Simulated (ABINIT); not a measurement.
# MgO (Fm-3m): a self-consistent loop beyond G0W0, cycle by cycle, part 4 of 4

How far does self-consistency move the gap of MgO (Fm-3m)?

ABINIT 10.8.3; LDA and many-body steps on it, plane waves. Known limits of the many-body steps: not at the basis limit.

So far. Step 20 (QSGW, cycle 6): Against the cycle before, the gap moves by −0.044 eV.

## Step 21: Screening, 6×6×6 mesh, 77 bands, screening to 264 eV

This step: RPA screening on LDA, plane waves, norm-conserving pseudopotentials.

Input file run.abi:

```
acell 3*1.0 Angstrom
rprim 
  -0.000000000000 2.097001392700 2.097001392700
  2.097001392700 -0.000000000000 2.097001392700
  2.097001392700 2.097001392700 -0.000000000000
ntypat 2
znucl 12 8
natom 2
typat 1 2
xred 
  0.000000000000 0.000000000000 0.000000000000
  0.500000000000 0.500000000000 0.500000000000
pp_dirpath "pseudos"
pseudos "Mg.upf, O.upf"
ecut 38
ngkpt 6 6 6
nshiftk 1
shiftk 0 0 0
kptopt 1
chksymbreak 0
istwfk *1
occopt 1
irdwfk 1
optdriver 3
nband 77
ecuteps 9.7
inclvkb 2
awtr 1
symchi 1
gwcalctyp 28
mbpt_sciss 4.483 eV
nqptdm 1
qptdm 
  0 0 0
indata_prefix "in"
outdata_prefix "out"
tmpdata_prefix "tmp"
```

The run is started by

```console
> OMP_NUM_THREADS=1 mpirun -n 4 abinit run.abi > log
```

Log:

```text
.Version 10.8.3 of ABINIT. v10.8.2 released Aug 2026.

 Symmetries : space group Fm -3 m (#225); Bravais cF (face-center cubic)
[... echo of the input left out ...]
== DATASET  1 ==================================================================
-   mpi_nproc: 4, omp_nthreads: 1 (-1 if OMP is not activated)

--- !DatasetInfo
iteration_state: {dtset: 1, }
dimensions: {natom: 2, nkpt: 16, mband: 77, nsppol: 1, nspinor: 1, nspden: 1, mpw: 1411, }
cutoff_energies: {ecut:  38.0, pawecutdg:  -1.0, }
[...]
[... chi0 elements left out ...]
 For q-point:  0.000010 0.000020 0.000030
  dielectric constant =   2.5309
  dielectric constant without local fields =   2.6701

  Average fulfillment of the sum rule on Im[epsilon] for q-point    1 :     69.43  [%]
[... wings left out ...]
== END DATASET(S) ==============================================================
================================================================================

 -outvars: echo values of variables after computation  --------
           etotal      0.0000000000E+00
            nband          77
             nkpt          16
          spgroup         225
 [... the other variables as echoed above ...]

 Calculation completed.
```

The job ended after 3.8 s (4 MPI ranks of Arm Neoverse V1, shared host; peak memory 0.6 GiB; 15 s of CPU time).

Numbers from this step:

```
ε∞ with local fields, on this mesh, along the program's q direction : 2.531
the same without local fields                                       : 2.670
plasma frequency                                                    : 34.59 eV
plane waves in the screening matrix                                 : 169
```

This screening uses the functional's bands under a rigid shift, the mean opening of the cycle before.

## Step 22: Screening, 6×6×6 mesh, 77 bands, screening to 264 eV

This step: RPA screening on LDA from quasiparticle energies and orbitals, plane waves, norm-conserving pseudopotentials.

Changes to run.abi since step 21:

```diff
@@ -29,7 +29,21 @@
 symchi 1
+irdqps 1
 gwcalctyp 28
-mbpt_sciss 4.483 eV
-nqptdm 1
+nqptdm 15
 qptdm 
-  0 0 0
+  0.1666666667 0.0000000000 0.0000000000
+  0.3333333333 0.0000000000 0.0000000000
+  0.5000000000 0.0000000000 0.0000000000
+  0.1666666667 0.1666666667 0.0000000000
+  0.3333333333 0.1666666667 0.0000000000
+  0.5000000000 0.1666666667 0.0000000000
+  -0.3333333333 0.1666666667 0.0000000000
+  -0.1666666667 0.1666666667 0.0000000000
+  0.3333333333 0.3333333333 0.0000000000
+  0.5000000000 0.3333333333 0.0000000000
+  -0.3333333333 0.3333333333 0.0000000000
+  0.5000000000 0.5000000000 0.0000000000
+  0.5000000000 0.3333333333 0.1666666667
+  -0.3333333333 0.3333333333 0.1666666667
+  -0.3333333333 0.5000000000 0.1666666667
 indata_prefix "in"
```

Input file mrgscr.stdin:

```
2
merged
q0_SCR
out_SCR
1
```

The run is started by

```console
> OMP_NUM_THREADS=1 mpirun -n 4 abinit run.abi > log; mrgscr < mrgscr.stdin
```

Log:

```text
.Version 10.8.3 of ABINIT. v10.8.2 released Aug 2026.

 Symmetries : space group Fm -3 m (#225); Bravais cF (face-center cubic)
[... echo of the input left out ...]
== DATASET  1 ==================================================================
-   mpi_nproc: 4, omp_nthreads: 1 (-1 if OMP is not activated)

--- !DatasetInfo
iteration_state: {dtset: 1, }
dimensions: {natom: 2, nkpt: 16, mband: 77, nsppol: 1, nspinor: 1, nspden: 1, mpw: 1411, }
cutoff_energies: {ecut:  38.0, pawecutdg:  -1.0, }
[...]
q-point number  1        q = ( 0.166667, 0.000000, 0.000000) [r.l.u.]
--------------------------------------------------------------------------------
[... chi0 elements left out ...]
  Average fulfillment of the sum rule on Im[epsilon] for q-point    2 :     92.89  [%]

--------------------------------------------------------------------------------
  q-point number  2        q = ( 0.333333, 0.000000, 0.000000) [r.l.u.]
--------------------------------------------------------------------------------
[... chi0 elements left out ...]
  Average fulfillment of the sum rule on Im[epsilon] for q-point    3 :     84.10  [%]

 [... 13 further q-points ...]
```

The job ended after 57 s (4 MPI ranks; peak memory 0.69 GiB; 3.8 min of CPU time).

This step gave:

| Property | Result |
| --- | --- |
| plasma frequency | 34.59 eV |
| plane waves in the screening matrix | 169 |

This screening reads the quasiparticle levels of the cycle before.

## Step 23: QSGW, cycle 7

This step: QSGW on LDA, plane waves, norm-conserving pseudopotentials.

Changes to run.abi since step 22:

```diff
@@ -23,12 +23,10 @@
 irdwfk 1
-optdriver 3
+optdriver 4
 nband 77
-ecuteps 9.7
-inclvkb 2
-awtr 1
-symchi 1
-irdqps 1
 gwcalctyp 28
-nqptdm 15
-qptdm 
+ecutsigx 38
+symsigma 0
+nkptgw 16
+kptgw 
+  0.0000000000 0.0000000000 0.0000000000
   0.1666666667 0.0000000000 0.0000000000
@@ -48,2 +46,24 @@
   -0.3333333333 0.5000000000 0.1666666667
+bdgw 
+  1 15
+  1 15
+  1 15
+  1 15
+  1 15
+  1 15
+  1 15
+  1 15
+  1 15
+  1 15
+  1 15
+  1 15
+  1 15
+  1 15
+  1 15
+  1 15
+ecuteps 9.7
+irdscr 1
+ppmodel 1
+irdqps 1
+rhoqpmix 0.3
 indata_prefix "in"
```

The run is started by

```console
> OMP_NUM_THREADS=1 mpirun -n 4 abinit run.abi > log
```

Log:

```text
.Version 10.8.3 of ABINIT. v10.8.2 released Aug 2026.

 Symmetries : space group Fm -3 m (#225); Bravais cF (face-center cubic)
[... echo of the input left out ...]
== DATASET  1 ==================================================================
-   mpi_nproc: 4, omp_nthreads: 1 (-1 if OMP is not activated)

--- !DatasetInfo
iteration_state: {dtset: 1, }
dimensions: {natom: 2, nkpt: 16, mband: 77, nsppol: 1, nspinor: 1, nspden: 1, mpw: 1411, }
cutoff_energies: {ecut:  38.0, pawecutdg:  -1.0, }
[...]
.  kptgw no:  3; Maximum DeltaE = (  10.185  -6.855) for band index:  1
[...]
.  kptgw no: 15; Maximum DeltaE = (  -4.326  -0.760) for band index:  1
.  kptgw no: 16; Maximum DeltaE = (   7.303  -1.008) for band index:  1

== END DATASET(S) ==============================================================
================================================================================

 -outvars: echo values of variables after computation  --------
           etotal      0.0000000000E+00
            nband          77
             nkpt          16
          spgroup         225
 [... the other variables as echoed above ...]

 Calculation completed.
```

Wall time 10 min (4 MPI ranks); peak memory 1.1 GiB; 41 min of CPU time.

Numbers from this step:

```
quasiparticle gap on the mesh                         : 8.809 eV
gap of the density functional on the mesh             : 4.817 eV
k of the valence top                                  : 0, 0, 0
k of the conduction bottom                            : 0, 0, 0
least direct quasiparticle gap on the computed points : 8.809 eV
```

Against the cycle before, the gap moves by −0.023 eV.

## Step 24: Screening, 6×6×6 mesh, 77 bands, screening to 264 eV

This step: RPA screening on LDA, plane waves, norm-conserving pseudopotentials.

Input file run.abi:

```
acell 3*1.0 Angstrom
rprim 
  -0.000000000000 2.097001392700 2.097001392700
  2.097001392700 -0.000000000000 2.097001392700
  2.097001392700 2.097001392700 -0.000000000000
ntypat 2
znucl 12 8
natom 2
typat 1 2
xred 
  0.000000000000 0.000000000000 0.000000000000
  0.500000000000 0.500000000000 0.500000000000
pp_dirpath "pseudos"
pseudos "Mg.upf, O.upf"
ecut 38
ngkpt 6 6 6
nshiftk 1
shiftk 0 0 0
kptopt 1
chksymbreak 0
istwfk *1
occopt 1
irdwfk 1
optdriver 3
nband 77
ecuteps 9.7
inclvkb 2
awtr 1
symchi 1
gwcalctyp 28
mbpt_sciss 4.462 eV
nqptdm 1
qptdm 
  0 0 0
indata_prefix "in"
outdata_prefix "out"
tmpdata_prefix "tmp"
```

Log:

```text
.Version 10.8.3 of ABINIT. v10.8.2 released Aug 2026.

 Symmetries : space group Fm -3 m (#225); Bravais cF (face-center cubic)
[... echo of the input left out ...]
== DATASET  1 ==================================================================
-   mpi_nproc: 4, omp_nthreads: 1 (-1 if OMP is not activated)

--- !DatasetInfo
iteration_state: {dtset: 1, }
dimensions: {natom: 2, nkpt: 16, mband: 77, nsppol: 1, nspinor: 1, nspden: 1, mpw: 1411, }
cutoff_energies: {ecut:  38.0, pawecutdg:  -1.0, }
[...]
[... chi0 elements left out ...]
 For q-point:  0.000010 0.000020 0.000030
  dielectric constant =   2.5327
  dielectric constant without local fields =   2.6722

  Average fulfillment of the sum rule on Im[epsilon] for q-point    1 :     69.41  [%]
[... wings left out ...]
== END DATASET(S) ==============================================================
================================================================================

 -outvars: echo values of variables after computation  --------
           etotal      0.0000000000E+00
            nband          77
             nkpt          16
          spgroup         225
 [... the other variables as echoed above ...]

 Calculation completed.
```

Wall time 4 s (4 MPI ranks); peak memory 0.58 GiB.

This step gave:

```
ε∞ with local fields, on this mesh, along the program's q direction : 2.533
the same without local fields                                       : 2.672
plasma frequency                                                    : 34.59 eV
plane waves in the screening matrix                                 : 169
```

This screening uses the functional's bands under a rigid shift, the mean opening of the cycle before.

## Step 25: Screening, 6×6×6 mesh, 77 bands, screening to 264 eV

This step: RPA screening on LDA from quasiparticle energies and orbitals, plane waves, norm-conserving pseudopotentials.

Changes to run.abi since step 24:

```diff
@@ -29,7 +29,21 @@
 symchi 1
+irdqps 1
 gwcalctyp 28
-mbpt_sciss 4.462 eV
-nqptdm 1
+nqptdm 15
 qptdm 
-  0 0 0
+  0.1666666667 0.0000000000 0.0000000000
+  0.3333333333 0.0000000000 0.0000000000
+  0.5000000000 0.0000000000 0.0000000000
+  0.1666666667 0.1666666667 0.0000000000
+  0.3333333333 0.1666666667 0.0000000000
+  0.5000000000 0.1666666667 0.0000000000
+  -0.3333333333 0.1666666667 0.0000000000
+  -0.1666666667 0.1666666667 0.0000000000
+  0.3333333333 0.3333333333 0.0000000000
+  0.5000000000 0.3333333333 0.0000000000
+  -0.3333333333 0.3333333333 0.0000000000
+  0.5000000000 0.5000000000 0.0000000000
+  0.5000000000 0.3333333333 0.1666666667
+  -0.3333333333 0.3333333333 0.1666666667
+  -0.3333333333 0.5000000000 0.1666666667
 indata_prefix "in"
```

mrgscr.stdin is that of step 22.

The run is started by

```console
> OMP_NUM_THREADS=1 mpirun -n 4 abinit run.abi > log; mrgscr < mrgscr.stdin
```

Log:

```text
.Version 10.8.3 of ABINIT. v10.8.2 released Aug 2026.

 Symmetries : space group Fm -3 m (#225); Bravais cF (face-center cubic)
[... echo of the input left out ...]
== DATASET  1 ==================================================================
-   mpi_nproc: 4, omp_nthreads: 1 (-1 if OMP is not activated)

--- !DatasetInfo
iteration_state: {dtset: 1, }
dimensions: {natom: 2, nkpt: 16, mband: 77, nsppol: 1, nspinor: 1, nspden: 1, mpw: 1411, }
cutoff_energies: {ecut:  38.0, pawecutdg:  -1.0, }
[...]
q-point number  1        q = ( 0.166667, 0.000000, 0.000000) [r.l.u.]
--------------------------------------------------------------------------------
[... chi0 elements left out ...]
  Average fulfillment of the sum rule on Im[epsilon] for q-point    2 :     92.93  [%]

--------------------------------------------------------------------------------
  q-point number  2        q = ( 0.333333, 0.000000, 0.000000) [r.l.u.]
--------------------------------------------------------------------------------
[... chi0 elements left out ...]
  Average fulfillment of the sum rule on Im[epsilon] for q-point    3 :     84.14  [%]

 [... 13 further q-points ...]
```

Elapsed: 59 s, on 4 MPI ranks; peak memory 0.69 GiB.

This step gave:

```
plasma frequency                    : 34.59 eV
plane waves in the screening matrix : 169
```

This screening reads the quasiparticle levels of the cycle before.

## Step 26: QSGW, cycle 8

This step: QSGW on LDA, plane waves, norm-conserving pseudopotentials.

Changes to run.abi since step 25:

```diff
@@ -23,12 +23,10 @@
 irdwfk 1
-optdriver 3
+optdriver 4
 nband 77
-ecuteps 9.7
-inclvkb 2
-awtr 1
-symchi 1
-irdqps 1
 gwcalctyp 28
-nqptdm 15
-qptdm 
+ecutsigx 38
+symsigma 0
+nkptgw 16
+kptgw 
+  0.0000000000 0.0000000000 0.0000000000
   0.1666666667 0.0000000000 0.0000000000
@@ -48,2 +46,24 @@
   -0.3333333333 0.5000000000 0.1666666667
+bdgw 
+  1 15
+  1 15
+  1 15
+  1 15
+  1 15
+  1 15
+  1 15
+  1 15
+  1 15
+  1 15
+  1 15
+  1 15
+  1 15
+  1 15
+  1 15
+  1 15
+ecuteps 9.7
+irdscr 1
+ppmodel 1
+irdqps 1
+rhoqpmix 0.3
 indata_prefix "in"
```

The run is started by

```console
> OMP_NUM_THREADS=1 mpirun -n 4 abinit run.abi > log
```

Log:

```text
.Version 10.8.3 of ABINIT. v10.8.2 released Aug 2026.

 Symmetries : space group Fm -3 m (#225); Bravais cF (face-center cubic)
[... echo of the input left out ...]
== DATASET  1 ==================================================================
-   mpi_nproc: 4, omp_nthreads: 1 (-1 if OMP is not activated)

--- !DatasetInfo
iteration_state: {dtset: 1, }
dimensions: {natom: 2, nkpt: 16, mband: 77, nsppol: 1, nspinor: 1, nspden: 1, mpw: 1411, }
cutoff_energies: {ecut:  38.0, pawecutdg:  -1.0, }
[...]
.  kptgw no:  3; Maximum DeltaE = (  -9.671  -0.303) for band index:  1
[...]
.  kptgw no: 15; Maximum DeltaE = (  -0.289  -4.210) for band index:  1
.  kptgw no: 16; Maximum DeltaE = (  -9.621  -0.203) for band index:  1

== END DATASET(S) ==============================================================
================================================================================

 -outvars: echo values of variables after computation  --------
           etotal      0.0000000000E+00
            nband          77
             nkpt          16
          spgroup         225
 [... the other variables as echoed above ...]

 Calculation completed.
```

The job ended after 9.9 min (4 MPI ranks; peak memory 1.1 GiB).

Numbers from this step:

| Property | Result |
| --- | --- |
| quasiparticle gap on the mesh | 8.815 eV |
| gap of the density functional on the mesh | 4.817 eV |
| k of the valence top | 0, 0, 0 |
| k of the conduction bottom | 0, 0, 0 |
| least direct quasiparticle gap on the computed points | 8.815 eV |

Against the cycle before, the gap moves by +0.006 eV.

## Step 27: The runs together

Times are wall times on 4 MPI ranks of Arm Neoverse V1, shared host, good to a factor of about two. A run's time includes the screening step that it read.

| run | mesh | bands | screening cutoff (eV) | DFT gap (eV) | gap on the mesh (eV) | direct (eV) | ε∞ used | time |
| --- | --- | --- | --- | --- | --- | --- | --- | --- |
| G0W0 | 6×6×6 | 77 | 264 | 4.817 | 7.507 | 7.507 | 3.08 | 71 s |
| QSGW, cycle 1 | 6×6×6 | 77 | 264 | 4.817 | 8.068 | 8.068 | 3.08 | 11 min |
| QSGW, cycle 2 | 6×6×6 | 77 | 264 | 4.817 | 8.750 | 8.750 | 2.60 | 11 min |
| QSGW, cycle 3 | 6×6×6 | 77 | 264 | 4.817 | 8.956 | 8.956 | 2.54 | 11 min |
| QSGW, cycle 4 | 6×6×6 | 77 | 264 | 4.817 | 8.956 | 8.956 | 2.52 | 11 min |
| QSGW, cycle 5 | 6×6×6 | 77 | 264 | 4.817 | 8.876 | 8.876 | 2.52 | 11 min |
| QSGW, cycle 6 | 6×6×6 | 77 | 264 | 4.817 | 8.832 | 8.832 | 2.53 | 11 min |
| QSGW, cycle 7 | 6×6×6 | 77 | 264 | 4.817 | 8.809 | 8.809 | 2.53 | 11 min |
| QSGW, cycle 8 | 6×6×6 | 77 | 264 | 4.817 | 8.815 | 8.815 | 2.53 | 11 min |

## Step 28: Results

```
G0W0          : 7.507 eV
QSGW, cycle 1 : 8.068 eV
QSGW, cycle 2 : 8.750 eV
QSGW, cycle 3 : 8.956 eV
QSGW, cycle 4 : 8.956 eV
QSGW, cycle 5 : 8.876 eV
QSGW, cycle 6 : 8.832 eV
QSGW, cycle 7 : 8.809 eV
QSGW, cycle 8 : 8.815 eV
known limits  : not at the basis limit
```

What this shows: Only the bands that the input lists are updated; the others, empty or deep, keep the functional's energies or take a rigid shift. QSGW ends at 8.82 eV, +1.31 eV from G0W0, after 8 cycles that took 87 min beside the first screening; the last moved the gap by 0.006 eV. Against experiment, by QSGW, cycle 8: the gap of 8.82 eV lies +0.99 eV from the measured 7.83 eV (kind not stated, quoted 2009). These are gaps on the mesh, at modest bands and cutoff. The calculation has static nuclei and no excitons; a measured gap holds zero-point and thermal motion, which mostly lowers it. Bands and cutoff are finite, so the gap is not at the basis limit. The miss can reach some tenths of an eV and take either sign; the mesh is an error of its own. In the updated screening the q = 0 part is built from Kohn-Sham bands under a rigid shift, the other q from the quasiparticle levels.

[Paths, hosts, dates, memory and timing lines, banners, echoed tables and standing remarks are left out of the program output.]

[Logs are printed without paths, hosts, clocks, repeated set-up lines and the standing remarks that a program may print on its own settings, such as how far it seeks lower states.]

[Runs of the session that timed out or met a known fault of the program may be left out.]

[Hosts, paths, dates, database ids (printed as entryN), source tags and the programs' standing remarks are cut or masked in the printed files.]

[G0W0 gaps are taken among the corrected bands and points alone; a level outside them can change the order at an edge.]

[Where the unnamed code stands beside ABINIT at settings called matched, ABINIT's density can come from a denser mesh and the files from another edition; pairs whose starting gaps differed by over 0.03 eV were left out, so agreement reads better than it is.]
